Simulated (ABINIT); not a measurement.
**Quasiparticle gap of PtSeS (P3m1) in ABINIT**

How does a plane-wave GW calculation on PtSeS (P3m1) run from the first input to the gap?

Program: ABINIT 10.8.3. Level of theory: PBEsol and many-body steps on it, plane waves. Results are calculated unless marked as measured.

Report form: the programs' logs are mostly left out.

**1. Starting point**

It takes space group P3m1 (No. 156, trigonal). The conventional cell has a = 3.682 Å, b = 3.682 Å, c = 5.426 Å, α = 90.00°, β = 90.00°, γ = 120.00°. Pt has 3 S at 2.44 Å and 3 Se at 2.51 Å nearest. Se has 3 Pt at 2.51 Å nearest. Nearest to S lie 3 Pt at 2.44 Å. Farther neighbours and most contacts between anions are not listed.

The cell and positions are those that the Materials Project relaxed with its own functionals (PBE, PBE+U or r2SCAN), kept fixed.

**2. Ground state**

This step: ABINIT 10.8.3; DFT, PBEsol with spin-orbit coupling, plane waves, norm-conserving pseudopotentials.

The ground-state density comes first.

run.abi reads:

```
acell 3*1.0 Angstrom
rprim 
  3.682483399834 -0.000000000008 0.000000000000
  -1.841241699910 3.189124173275 0.000000000000
  0.000000000000 0.000000000000 5.426380000000
ntypat 3
znucl 78 34 16
natom 3
typat 1 2 3
xred 
  0.333333333333 0.666666666667 0.008069000000
  -0.000000000000 0.000000000000 0.761670000000
  0.666666666667 0.333333333333 0.230261000000
pp_dirpath "pseudos"
pseudos "Pt.upf, Se.upf, S.upf"
ecut 48
nspinor 2
ngkpt 6 6 4
nshiftk 1
shiftk 0 0 0
kptopt 1
chksymbreak 0
nband 58
occopt 1
tolvrs 1e-10
nstep 60
prtwf 0
optforces 0
optstress 0
indata_prefix "in"
outdata_prefix "out"
tmpdata_prefix "tmp"
```

Launch:

```
$ OMP_NUM_THREADS=1 mpirun -n 8 abinit run.abi > log
```

Elapsed: 7.3 min, on 8 MPI ranks of Arm Neoverse N1, shared host; peak memory 1.1 GiB.

This step gave:

```
total energy               : -13058.3225 eV
gap                        : 0.3913 eV
k of the valence top       : 0, 0, 0
k of the conduction bottom : 0.3333, 0.3333, 0
least direct gap           : 1.155 eV
```

The gap is indirect, with the least direct gap 0.76 eV higher.

**3. Bands along the symmetry lines**

Levels along a band path, at the cheap level, show where the edges lie and whether the meshes to come will hold them.

run.abi reads:

```
acell 3*1.0 Angstrom
rprim 
  3.682483399834 -0.000000000008 0.000000000000
  -1.841241699910 3.189124173275 0.000000000000
  0.000000000000 0.000000000000 5.426380000000
ntypat 3
znucl 78 34 16
natom 3
typat 1 2 3
xred 
  0.333333333333 0.666666666667 0.008069000000
  -0.000000000000 0.000000000000 0.761670000000
  0.666666666667 0.333333333333 0.230261000000
pp_dirpath "pseudos"
pseudos "Pt.upf, Se.upf, S.upf"
ecut 48
nspinor 2
iscf -2
irdden 1
kptopt 0
nkpt 39
kpt 
  0.00000000 0.00000000 0.00000000
  0.12500000 0.00000000 0.00000000
  0.25000000 0.00000000 0.00000000
  0.37500000 0.00000000 0.00000000
  0.50000000 0.00000000 0.00000000
  0.45833333 0.08333333 0.00000000
  0.41666666 0.16666666 0.00000000
  0.37500000 0.25000000 0.00000000
  0.33333333 0.33333333 0.00000000
  0.25000000 0.25000000 0.00000000
  0.16666666 0.16666666 0.00000000
  0.08333333 0.08333333 0.00000000
  0.00000000 0.00000000 0.00000000
  0.00000000 0.00000000 0.12500000
  0.00000000 0.00000000 0.25000000
  0.00000000 0.00000000 0.37500000
  0.00000000 0.00000000 0.50000000
  0.12500000 0.00000000 0.50000000
  0.25000000 0.00000000 0.50000000
  0.37500000 0.00000000 0.50000000
  0.50000000 0.00000000 0.50000000
  0.45833333 0.08333333 0.50000000
  0.41666666 0.16666666 0.50000000
  0.37500000 0.25000000 0.50000000
  0.33333333 0.33333333 0.50000000
  0.25000000 0.25000000 0.50000000
  0.16666666 0.16666666 0.50000000
  0.08333333 0.08333333 0.50000000
  0.00000000 0.00000000 0.50000000
  0.50000000 0.00000000 0.50000000
  0.50000000 0.00000000 0.37500000
  0.50000000 0.00000000 0.25000000
  0.50000000 0.00000000 0.12500000
  0.50000000 0.00000000 0.00000000
  0.33333333 0.33333333 0.50000000
  0.33333333 0.33333333 0.37500000
  0.33333333 0.33333333 0.25000000
  0.33333333 0.33333333 0.12500000
  0.33333333 0.33333333 0.00000000
istwfk *1
nband 64
nbdbuf 6
tolwfr 1e-08
nstep 40
prtwf 0
prtvol 0
indata_prefix "in"
outdata_prefix "out"
tmpdata_prefix "tmp"
```

Wall time 4.7 min (8 MPI ranks); peak memory 1.2 GiB; 38 min of CPU time.

This step gave:

| Property | Result |
| --- | --- |
| gap | 0.3913 eV |
| k of the valence top | 0, 0, 0 |
| k of the conduction bottom | 0.3333, 0.3333, 0 |
| least direct gap | 1.254 eV |

The gap is 0.391 eV, as in the run before at this level.

The electronic bands at the labelled points (eV, zero at the top of the highest filled band):

```csv
point,band 45,band 46,band 47,band 48,band 49,band 50,band 51,band 52
Γ,-0.72,-0.72,0.00,0.00,1.92,1.92,2.07,2.07
halfway,-1.29,-1.20,-0.87,-0.76,1.27,1.31,1.93,1.95
M,-2.67,-2.67,-2.23,-2.23,1.28,1.28,2.28,2.28
halfway,-2.26,-2.22,-1.41,-1.31,0.94,1.01,1.25,1.36
K,-1.65,-1.48,-1.47,-1.19,0.39,0.49,0.68,0.83
halfway,-1.69,-1.59,-0.37,-0.29,0.96,1.00,1.65,1.68
Γ,-0.72,-0.72,0.00,0.00,1.92,1.92,2.07,2.07
halfway,-0.83,-0.83,-0.75,-0.75,2.11,2.12,2.26,2.26
A,-1.22,-1.22,-0.92,-0.92,2.31,2.31,2.46,2.46
halfway,-1.25,-1.15,-0.79,-0.76,0.73,0.79,1.63,1.64
L,-2.36,-2.36,-1.41,-1.41,1.60,1.60,1.86,1.86
halfway,-1.92,-1.81,-1.75,-1.55,1.38,1.50,1.98,2.08
H,-2.01,-1.86,-1.81,-1.61,1.52,1.59,2.03,2.07
halfway,-1.35,-1.21,-1.01,-0.87,0.72,0.75,1.38,1.47
A,-1.22,-1.22,-0.92,-0.92,2.31,2.31,2.46,2.46
jump to L,-2.36,-2.36,-1.41,-1.41,1.60,1.60,1.86,1.86
halfway,-2.46,-2.39,-1.95,-1.89,1.67,1.68,1.95,1.96
M,-2.67,-2.67,-2.23,-2.23,1.28,1.28,2.28,2.28
jump to H,-2.01,-1.86,-1.81,-1.61,1.52,1.59,2.03,2.07
halfway,-1.85,-1.69,-1.68,-1.44,0.99,1.00,1.32,1.43
K,-1.65,-1.48,-1.47,-1.19,0.39,0.49,0.68,0.83
```

**4. Empty states on the mesh, 3×3×2 mesh, 120 bands**

The sums over transitions need many empty states on a uniform mesh; this step solves for them.

run.abi reads:

```
acell 3*1.0 Angstrom
rprim 
  3.682483399834 -0.000000000008 0.000000000000
  -1.841241699910 3.189124173275 0.000000000000
  0.000000000000 0.000000000000 5.426380000000
ntypat 3
znucl 78 34 16
natom 3
typat 1 2 3
xred 
  0.333333333333 0.666666666667 0.008069000000
  -0.000000000000 0.000000000000 0.761670000000
  0.666666666667 0.333333333333 0.230261000000
pp_dirpath "pseudos"
pseudos "Pt.upf, Se.upf, S.upf"
ecut 48
nspinor 2
ngkpt 3 3 2
nshiftk 1
shiftk 0 0 0
kptopt 1
chksymbreak 0
iscf -2
irdden 1
istwfk *1
nband 120
nbdbuf 10
tolwfr 1e-09
nstep 60
prtvol 0
indata_prefix "in"
outdata_prefix "out"
tmpdata_prefix "tmp"
```

Launch:

```
$ OMP_NUM_THREADS=1 mpirun -n 6 abinit run.abi > log
```

The job ended after 2.9 min (6 MPI ranks; peak memory 0.73 GiB).

Numbers from this step:

| Property | Result |
| --- | --- |
| gap | 0.3913 eV |
| k of the valence top | 0, 0, 0 |
| k of the conduction bottom | 0.3333, 0.3333, 0 |
| least direct gap | 1.586 eV |
| k points computed | 6 |
| lowest point of the top converged band, above the valence top | 28.51 eV |

On this mesh the gap is 0.391 eV.

**5. Screening, 3×3×2 mesh, 110 bands, screening to 98 eV**

The RPA dielectric matrix is built and inverted for each q.

This step: RPA screening on PBEsol with spin-orbit coupling, plane waves, norm-conserving pseudopotentials.

run.abi, as its differences from that of step 4:

```diff
@@ -22,10 +22,11 @@
 chksymbreak 0
-iscf -2
-irdden 1
 istwfk *1
-nband 120
-nbdbuf 10
-tolwfr 1e-09
-nstep 60
-prtvol 0
+occopt 1
+irdwfk 1
+optdriver 3
+nband 110
+ecuteps 3.6
+inclvkb 0
+awtr 1
+symchi 1
 indata_prefix "in"
```

Launch:

```
$ OMP_NUM_THREADS=1 mpirun -n 8 abinit run.abi > log
```

Run time: 65 s. Hardware: 8 MPI ranks; peak memory 3.2 GiB.

This step gave:

| Item | Value |
| --- | --- |
| ε∞ with local fields, on this mesh, along the program's q direction | 13.44 |
| the same without local fields | 16.35 |
| plasma frequency | 32.23 eV |
| plane waves in the screening matrix | 135 |

Local fields lower ε∞ by 18 %. On a Γ-centred mesh this coarse the value itself is usually too large, while a short band sum pulls it down.

**6. Self-energy, 3×3×2 mesh, 110 bands, screening to 98 eV**

The self-energy is evaluated for the states that the input lists, and the levels follow from it, in one-shot runs by the linearised quasiparticle equation.

This step: G0W0 on PBEsol with spin-orbit coupling, plane waves, norm-conserving pseudopotentials.

run.abi, as its differences from that of step 5:

```diff
@@ -25,8 +25,17 @@
 irdwfk 1
-optdriver 3
+optdriver 4
 nband 110
+gwcalctyp 0
+ecutsigx 48
+symsigma 0
+nkptgw 2
+kptgw 
+  0.0000000000 0.0000000000 0.0000000000
+  0.3333333333 0.3333333333 0.0000000000
+bdgw 
+  45 52
+  46 51
 ecuteps 3.6
-inclvkb 0
-awtr 1
-symchi 1
+irdscr 1
+ppmodel 1
 indata_prefix "in"
```

Run time: 36 s. Hardware: 8 MPI ranks; peak memory 2.3 GiB; 4.8 min of CPU time.

This step gave:

| Item | Value |
| --- | --- |
| G0W0 gap on the points computed | 1.142 eV |
| starting gap on the mesh | 0.3913 eV |
| k of the valence top | 0, 0, 0 |
| k of the conduction bottom | 0.3333, 0.3333, 0 |
| Z at the valence top | 0.79 |
| Z at the conduction bottom | 0.798 |
| least direct G0W0 gap on the computed points | 2.154 eV |

The gap on the mesh goes from 0.39 eV to 1.14 eV, a correction of +0.75 eV.

Limits: finite bands, cutoff and mesh; screening head approximate; d states lean on the start; coarse k mesh. v1 is the top filled band, c1 the lowest empty one. Levels before and after the correction, in eV, zero at the valence-band top of each column:

```csv
,conduction bottom,valence top
Kohn-Sham,0.39,0.00
G0W0,1.14,0.00
```

```csv
,level,energy (eV)
Kohn-Sham,Γ v4-v3,-0.725
Kohn-Sham,Γ v2-v1,0.000
Kohn-Sham,Γ c1-c2,1.916
Kohn-Sham,Γ c3-c4,2.075
Kohn-Sham,(0.333 0.333 0) v3,-1.483
Kohn-Sham,(0.333 0.333 0) v2,-1.469
Kohn-Sham,(0.333 0.333 0) v1,-1.195
Kohn-Sham,(0.333 0.333 0) c1,0.391
Kohn-Sham,(0.333 0.333 0) c2,0.491
Kohn-Sham,(0.333 0.333 0) c3,0.676
G0W0,Γ v4-v3,-0.814
G0W0,Γ v2-v1,0.000
G0W0,Γ c1-c2,2.738
G0W0,Γ c3-c4,2.933
G0W0,(0.333 0.333 0) v3,-1.268
G0W0,(0.333 0.333 0) v2,-1.437
G0W0,(0.333 0.333 0) v1,-1.012
G0W0,(0.333 0.333 0) c1,1.142
G0W0,(0.333 0.333 0) c2,1.318
G0W0,(0.333 0.333 0) c3,1.423
```

**7. Where the time went**

Times are wall times on the hardware named with each run, good to a factor of about two.

```csv
step,time,share,memory (GiB)
ground state,7.3 min,44 %,1.1
bands along the symmetry lines,4.7 min,28 %,1.2
empty states on the mesh,2.9 min,17 %,0.73
screening,65 s,7 %,3.2
self-energy,36 s,4 %,2.3
```

**8. What came out**

```
PBEsol gap           : 0.39 eV, indirect
G0W0 gap on the mesh : 1.14 eV
GW settings          : 3×3×2 mesh, 110 bands, screening to 98 eV, Godby-Needs plasmon pole
known limits         : not at the basis limit; screening head approximate; d states lean on the start; coarse k mesh
```

**Reading.** G0W0 moves the gap on the mesh from 0.39 eV to 1.14 eV (+0.75 eV), with Z of 0.79 and 0.80 at the edges. Local fields lower the RPA ε∞ on this mesh from 16.35 to 13.44; a Γ-centred mesh this coarse tends to raise both, most where the direct gap is narrow, while a short band sum lowers them. Only 2 of the mesh's irreducible points were corrected, so a valley elsewhere could overtake. The dearest step here is «ground state». Bands and cutoff are finite, so the gap is not at the basis limit. The miss can reach some tenths of an eV and take either sign; the mesh is an error of its own. In the G0W0 run levels were corrected at 2 k points alone, so a gap called «on the mesh» is the least over those, and an edge elsewhere would be missed. The 3×3×2 mesh is coarse for this cell, which bears on the long-range parts of exchange and screening. The long-wavelength limit of the screening leaves out the non-local commutator, which shifts ε∞. With d states at the gap, one-shot GW leans hard on its start.

[Paths, hosts, dates, memory and timing lines, banners, echoed tables and standing remarks are left out of the program output.]

[Logs are printed without paths, hosts, clocks, repeated set-up lines and the standing remarks that a program may print on its own settings, such as how far it seeks lower states.]

[Runs of the session that timed out or met a known fault of the program may be left out.]

[Hosts, paths, dates, database ids (printed as entryN), source tags and the programs' standing remarks are cut or masked in the printed files.]

[G0W0 gaps are taken among the corrected bands and points alone; a level outside them can change the order at an edge.]

[Where the unnamed code stands beside ABINIT at settings called matched, ABINIT's density can come from a denser mesh and the files from another edition; pairs whose starting gaps differed by over 0.03 eV were left out, so agreement reads better than it is.]
